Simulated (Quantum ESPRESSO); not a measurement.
# Grüneisen parameters and expansion of NaF (Fm-3m), part 3 of 8

Wanted: mode Grüneisen parameters of NaF and a free-energy fit over volumes.

Experimental results on record:
- volume expansion coefficient 95.1 1e-6/K and heat capacity C_P per formula unit 46.9 J/mol/K near room temperature (given in “High-Throughput Prediction of Finite-Temperature Properties using the Quasi-Harmonic Approximation”, 2016, arXiv:1603.06924)
- volume expansion coefficient 102.6 1e-6/K near room temperature (given in “Descriptors for thermal expansion in solids”, 2017, arXiv:1701.03966)

Quantum ESPRESSO 7.5; DFT PBE, scalar-relativistic, plane waves, GBRV ultrasoft pseudopotentials.

So far. Step 2 (A first coarse run): The start is under 2.4 GPa at this level and looks like an insulator or semiconductor on this mesh. Step 3 (Relaxation): After the last step pw.x solved the final cell once more on a basis chosen for it, which moves the energy without moving the atoms.

**4. Ground state at this cell**

A tight ground state at this cell gives the energy of this member; its pressure is the stress at this cutoff, which can carry an offset from the finite basis.

Input file scf.in:

```
&CONTROL
  calculation = 'scf'
  prefix      = 'x'
  outdir      = './tmp'
  pseudo_dir  = './pseudo'
  tprnfor     = .true.
  tstress     = .true.
/
&SYSTEM
  ibrav       = 0
  nat         = 2
  ntyp        = 2
  ecutwfc     = 45.0
  ecutrho     = 270.0
  occupations = 'fixed'
  nbnd        = 10
/
&ELECTRONS
  conv_thr         = 1.0d-12
  mixing_beta      = 0.7
  electron_maxstep = 100
/
ATOMIC_SPECIES
 Na     22.9898  Na.upf
 F      18.9984  F.upf
CELL_PARAMETERS angstrom
     0.000000000    2.357108597    2.357108597
     2.357108597    0.000000000    2.357108597
     2.357108597    2.357108597    0.000000000
ATOMIC_POSITIONS crystal
 Na     0.000000000   0.000000000   0.000000000
 F      0.500000000   0.500000000   0.500000000
K_POINTS automatic
 8 8 8 0 0 0
```

Run with:

```
$ OMP_NUM_THREADS=1 mpirun -n 4 pw.x -nk 4 -in scf.in > scf.out
```

The program printed:

```text
[banner, memory and clock lines left out]
Program PWSCF v.7.5

     Message from routine setup:
     using ibrav=0 with symmetry is DISCOURAGED, use correct ibrav instead

     G-vector sticks info

     bravais-lattice index     =            0
     lattice parameter (alat)  =       6.2993  a.u.
     unit-cell volume          =     176.7524 (a.u.)^3
     number of atoms/cell      =            2
     number of atomic types    =            2
     number of electrons       =        16.00
     number of Kohn-Sham states=           10
     kinetic-energy cutoff     =      45.0000  Ry
     charge density cutoff     =     270.0000  Ry
     scf convergence threshold =      1.0E-12
     mixing beta               =       0.7000
     number of iterations used =            8  plain     mixing
     Exchange-correlation=  SLA  PW   PBX  PBC
                           (   1   4   3   4   0   0   0)

     celldm(1)=   6.299317  celldm(2)=   0.000000  celldm(3)=   0.000000
     celldm(4)=   0.000000  celldm(5)=   0.000000  celldm(6)=   0.000000

     crystal axes: (cart. coord. in units of alat)
               a(1) = (   0.000000   0.707107   0.707107 )
               a(2) = (   0.707107   0.000000   0.707107 )
               a(3) = (   0.707107   0.707107   0.000000 )

     reciprocal axes: (cart. coord. in units 2 pi/alat)
               b(1) = ( -0.707107  0.707107  0.707107 )
               b(2) = (  0.707107 -0.707107  0.707107 )
               b(3) = (  0.707107  0.707107 -0.707107 )

     PseudoPot. # 1 for Na read from file:
     ./pseudo/Na.upf
     Pseudo is Ultrasoft, Zval =  9.0
     Using radial grid of  819 points,  5 beta functions with:
                l(1) =   0
                l(2) =   0
                l(3) =   1
                l(4) =   1
                l(5) =   2
     Q(r) pseudized with  8 coefficients,  rinner =    1.250   1.250   1.250
                                                       1.250   1.250

     PseudoPot. # 2 for F  read from file:
     ./pseudo/F.upf
     Pseudo is Ultrasoft, Zval =  7.0
     Using radial grid of  799 points,  4 beta functions with:
                l(1) =   0
                l(2) =   0
                l(3) =   1
                l(4) =   1
     Q(r) pseudized with  8 coefficients,  rinner =    0.950   0.950   0.950

     atomic species   valence    mass     pseudopotential
     Na                9.00    22.98980     Na( 1.00)
     F                 7.00    18.99840     F ( 1.00)

     48 Sym. Ops., with inversion, found

   Cartesian axes

     site n.     atom                  positions (alat units)
         1        Na     tau(   1) = (   0.0000000   0.0000000   0.0000000  )
         2        F      tau(   2) = (   0.7071068   0.7071068   0.7071068  )

     number of k points=    29
                       cart. coord. in units 2pi/alat
        k(    1) = (   0.0000000   0.0000000   0.0000000), wk =   0.0039062
        k(    2) = (   0.0883883   0.0883883  -0.0883883), wk =   0.0312500
        k(    3) = (   0.1767767   0.1767767  -0.1767767), wk =   0.0312500
        k(    4) = (   0.2651650   0.2651650  -0.2651650), wk =   0.0312500
        k(    5) = (  -0.3535534  -0.3535534   0.3535534), wk =   0.0156250
        k(    6) = (   0.1767767   0.0000000   0.0000000), wk =   0.0234375
        k(    7) = (   0.2651650   0.0883883  -0.0883883), wk =   0.0937500
        k(    8) = (   0.3535534   0.1767767  -0.1767767), wk =   0.0937500
        k(    9) = (  -0.2651650  -0.4419417   0.4419417), wk =   0.0937500
        k(   10) = (  -0.1767767  -0.3535534   0.3535534), wk =   0.0937500
        k(   11) = (  -0.0883883  -0.2651650   0.2651650), wk =   0.0937500
        k(   12) = (   0.0000000  -0.1767767   0.1767767), wk =   0.0468750
        k(   13) = (   0.3535534   0.0000000   0.0000000), wk =   0.0234375
        k(   14) = (   0.4419417   0.0883883  -0.0883883), wk =   0.0937500
        k(   15) = (  -0.1767767  -0.5303301   0.5303301), wk =   0.0937500
        k(   16) = (  -0.0883883  -0.4419417   0.4419417), wk =   0.0937500
[...]
k(   22) = (   0.3535534   0.1767767   0.0000000), wk =   0.0937500
        k(   23) = (  -0.2651650  -0.4419417   0.6187184), wk =   0.1875000
        k(   24) = (  -0.1767767  -0.3535534   0.5303301), wk =   0.0937500
        k(   25) = (  -0.1767767  -0.5303301   0.7071068), wk =   0.0937500
        k(   26) = (  -0.0883883  -0.4419417   0.6187184), wk =   0.1875000
        k(   27) = (   0.0000000  -0.3535534   0.5303301), wk =   0.0937500
        k(   28) = (  -0.7071068   0.1767767  -0.0000000), wk =   0.0468750
        k(   29) = (  -0.7071068   0.3535534   0.0000000), wk =   0.0234375

     Dense  grid:    13323 G-vectors     FFT dimensions: (  36,  36,  36)

     Smooth grid:     7239 G-vectors     FFT dimensions: (  27,  27,  27)

     Initial potential from superposition of free atoms

     starting charge      15.9937, renormalised to      16.0000
     Starting wfcs are    9 randomized atomic wfcs +    1 random wfcs

     per-process dynamical memory:    16.9 Mb

     Self-consistent Calculation

     iteration #  1     ecut=    45.00 Ry     beta= 0.70
     Davidson diagonalization with overlap
     ethr =  1.00E-02,  avg # of iterations =  4.4

     total energy              =    -144.10478184 Ry
     estimated scf accuracy    <       0.22130097 Ry

     iteration #  2     ecut=    45.00 Ry     beta= 0.70
     Davidson diagonalization with overlap
     ethr =  1.38E-03,  avg # of iterations =  2.0

     total energy              =    -144.15119272 Ry
     estimated scf accuracy    <       0.25218014 Ry

     iteration #  3     ecut=    45.00 Ry     beta= 0.70
     Davidson diagonalization with overlap
     ethr =  1.38E-03,  avg # of iterations =  2.0

     total energy              =    -144.20229555 Ry
     estimated scf accuracy    <       0.00171890 Ry

     iteration #  4     ecut=    45.00 Ry     beta= 0.70
     Davidson diagonalization with overlap
     ethr =  1.07E-05,  avg # of iterations =  2.8

     total energy              =    -144.20256353 Ry
     estimated scf accuracy    <       0.00003848 Ry

     iteration #  5     ecut=    45.00 Ry     beta= 0.70
     Davidson diagonalization with overlap
     ethr =  2.41E-07,  avg # of iterations =  2.2

     total energy              =    -144.20256704 Ry
     estimated scf accuracy    <       0.00000248 Ry

     iteration #  6     ecut=    45.00 Ry     beta= 0.70
     Davidson diagonalization with overlap
     ethr =  1.55E-08,  avg # of iterations =  2.0

     total energy              =    -144.20256727 Ry
     estimated scf accuracy    <       0.00000065 Ry

     iteration #  7     ecut=    45.00 Ry     beta= 0.70
     Davidson diagonalization with overlap
     ethr =  4.07E-09,  avg # of iterations =  1.9

     total energy              =    -144.20256732 Ry
     estimated scf accuracy    <          2.8E-09 Ry

     iteration #  8     ecut=    45.00 Ry     beta= 0.70
     Davidson diagonalization with overlap
     ethr =  1.77E-11,  avg # of iterations =  2.0

     total energy              =    -144.20256732 Ry
     estimated scf accuracy    <          7.3E-10 Ry

     iteration #  9     ecut=    45.00 Ry     beta= 0.70
     Davidson diagonalization with overlap
     ethr =  4.56E-12,  avg # of iterations =  2.0

     total energy              =    -144.20256732 Ry
     estimated scf accuracy    <          3.2E-11 Ry

     iteration # 10     ecut=    45.00 Ry     beta= 0.70
     Davidson diagonalization with overlap
     ethr =  1.99E-13,  avg # of iterations =  2.0

     total energy              =    -144.20256732 Ry
     estimated scf accuracy    <          1.1E-12 Ry

     iteration # 11     ecut=    45.00 Ry     beta= 0.70
     Davidson diagonalization with overlap
     ethr =  1.00E-13,  avg # of iterations =  1.0

     End of self-consistent calculation

          k = 0.0000 0.0000 0.0000 (   893 PWs)   bands (ev):

   -46.8115 -18.6887 -18.6887 -18.6887 -18.6516   0.4361   0.4361   0.4361
     6.4631  19.0484

          k = 0.0884 0.0884-0.0884 (   914 PWs)   bands (ev):

   -46.8100 -18.9430 -18.6903 -18.6903 -18.3808   0.1598   0.4011   0.4011
     6.9897  17.3582

          k = 0.1768 0.1768-0.1768 (   902 PWs)   bands (ev):

   -46.8064 -19.1617 -18.6941 -18.6941 -18.1217  -0.4015   0.3179   0.3179
     8.2713  15.2673

          k = 0.2652 0.2652-0.2652 (   911 PWs)   bands (ev):

   -46.8028 -19.3023 -18.6978 -18.6978 -17.9402  -0.8702   0.2361   0.2361
     9.8249  13.5420

          k =-0.3536-0.3536 0.3536 (   886 PWs)   bands (ev):

   -46.8012 -19.3507 -18.6993 -18.6993 -17.8746  -1.0460   0.2026   0.2026
    10.9066  12.4722

          k = 0.1768 0.0000 0.0000 (   901 PWs)   bands (ev):

   -46.8095 -18.9573 -18.6951 -18.6951 -18.3548   0.1167   0.3749   0.3749
     7.1553  17.2169

          k = 0.2652 0.0884-0.0884 (   905 PWs)   bands (ev):

   -46.8066 -19.0986 -18.7012 -18.6987 -18.1834  -0.2819   0.2941   0.2990
     8.1673  15.6747

          k = 0.3536 0.1768-0.1768 (   908 PWs)   bands (ev):

   -46.8030 -19.2277 -18.7051 -18.7041 -18.0180  -0.7073   0.1786   0.2187
     9.6326  14.0880

          k =-0.2652-0.4419 0.4419 (   901 PWs)   bands (ev):

   -46.8008 -19.2951 -18.7113 -18.7043 -17.9262  -0.9376   0.0914   0.1801
    11.0682  12.7406

          k =-0.1768-0.3536 0.3536 (   896 PWs)   bands (ev):

   -46.8013 -19.2876 -18.7155 -18.6995 -17.9365  -0.8877   0.0849   0.2047
    10.6347  13.1647

          k =-0.0884-0.2652 0.2652 (   897 PWs)   bands (ev):

   -46.8042 -19.2074 -18.7125 -18.6934 -18.0465  -0.5803   0.1680   0.2793
     9.1143  14.6165

          k = 0.0000-0.1768 0.1768 (   915 PWs)   bands (ev):

   -46.8078 -19.0727 -18.7021 -18.6896 -18.2226  -0.1495   0.3021   0.3611
     7.7543  16.1496

          k = 0.3536 0.0000 0.0000 (   902 PWs)   bands (ev):

   -46.8047 -19.0676 -18.7107 -18.7107 -18.1958  -0.4073   0.2348   0.2348
     8.8166  15.2239

          k = 0.4419 0.0884-0.0884 (   898 PWs)   bands (ev):

   -46.8019 -19.0917 -18.7207 -18.7169 -18.1496  -0.6215   0.1072   0.1639
    10.0362  14.3048

          k =-0.1768-0.5303 0.5303 (   898 PWs)   bands (ev):

   -46.7997 -19.1397 -18.7397 -18.7162 -18.0720  -0.7230  -0.0976   0.1267
    11.5197  13.3027

          k =-0.0884-0.4419 0.4419 (   899 PWs)   bands (ev):

   -46.7994 -19.1855 -18.7514 -18.7090 -18.0113  -0.7004  -0.2244   0.1440
[...]
k = 0.0000-0.3536 0.3536 (   889 PWs)   bands (ev):

[...]
k = 0.5303-0.0000 0.0000 (   894 PWs)   bands (ev):

[...]
k =-0.0884-0.6187 0.6187 (   905 PWs)   bands (ev):

[...]
k = 0.0000-0.5303 0.5303 (   902 PWs)   bands (ev):

[...]
k =-0.7071 0.0000 0.0000 (   934 PWs)   bands (ev):

[...]
k = 0.3536 0.1768 0.0000 (   904 PWs)   bands (ev):

   -46.8037 -19.1517 -18.7191 -18.7010 -18.0982  -0.5289   0.1350   0.2397
     9.2648  14.7516

          k =-0.2652-0.4419 0.6187 (   896 PWs)   bands (ev):

   -46.8008 -19.1953 -18.7315 -18.7089 -18.0222  -0.7193  -0.0326   0.1595
    10.7221  13.7082

          k =-0.1768-0.3536 0.5303 (   890 PWs)   bands (ev):

   -46.7996 -19.2113 -18.7341 -18.7147 -17.9928  -0.7869  -0.1041   0.1235
    11.8904  12.7468

          k =-0.1768-0.5303 0.7071 (   896 PWs)   bands (ev):

   -46.7997 -19.0522 -18.7362 -18.7327 -18.1609  -0.6709  -0.0205   0.0714
    11.2814  13.8083

          k =-0.0884-0.4419 0.6187 (   906 PWs)   bands (ev):

   -46.7985 -19.0581 -18.7637 -18.7370 -18.1188  -0.5839  -0.2546   0.0268
    12.6531  13.2211

          k = 0.0000-0.3536 0.5303 (   903 PWs)   bands (ev):

   -46.7990 -19.1225 -18.7601 -18.7244 -18.0605  -0.5745  -0.3022   0.0732
    12.0686  13.5037

          k =-0.7071 0.1768-0.0000 (   904 PWs)   bands (ev):

   -46.7981 -18.9041 -18.7942 -18.7434 -18.2543  -0.6591  -0.0819  -0.0217
    13.2141  14.1062

          k =-0.7071 0.3536 0.0000 (   892 PWs)   bands (ev):

   -46.7980 -19.0080 -18.7687 -18.7687 -18.1363  -0.3847  -0.3847  -0.0957
    13.3245  13.3245

     highest occupied, lowest unoccupied level (ev):     0.4361    6.4631

!    total energy              =    -144.20256732 Ry
     estimated scf accuracy    <          2.9E-13 Ry

     The total energy is the sum of the following terms:
     one-electron contribution =     -89.11956542 Ry
     hartree contribution      =      51.09706941 Ry
     xc contribution           =     -23.86184961 Ry
     ewald contribution        =     -82.31822170 Ry

     convergence has been achieved in  11 iterations

     Forces acting on atoms (cartesian axes, Ry/au):

     atom    1 type  1   force =     0.00000000    0.00000000   -0.00000000
     atom    2 type  2   force =     0.00000000   -0.00000000   -0.00000000

     Total force =     0.000000     Total SCF correction =     0.000000

     Computing stress (Cartesian axis) and pressure

          total   stress  (Ry/bohr**3)                   (kbar)     P=        0.18
   0.00000120  -0.00000000  -0.00000000            0.18       -0.00       -0.00
  -0.00000000   0.00000120  -0.00000000           -0.00        0.18       -0.00
  -0.00000000  -0.00000000   0.00000120           -0.00       -0.00        0.18

     XML data file, charge density, pseudopotentials, collected wavefunctions
```

Wall time 3.3 s (4 MPI ranks of Intel Xeon Platinum 8259CL at 2.50GHz (Skylake/Cascade Lake), shared host).

On a basis chosen for the relaxed cell the pressure is 0.018 GPa, small enough for phonons.

[end of part 3 of 8]

[Logs are printed without paths, hosts, clocks, repeated set-up lines and the standing remarks that a program may print on its own settings, such as how far it seeks lower states.]

[Hosts, paths, dates, database ids (printed as entryN), source tags and the programs' standing remarks are cut or masked in the printed files.]

[A step with changed settings may run another functional than the one named; its input shows which.]

[Of the runs on displaced cells, only some may be shown.]
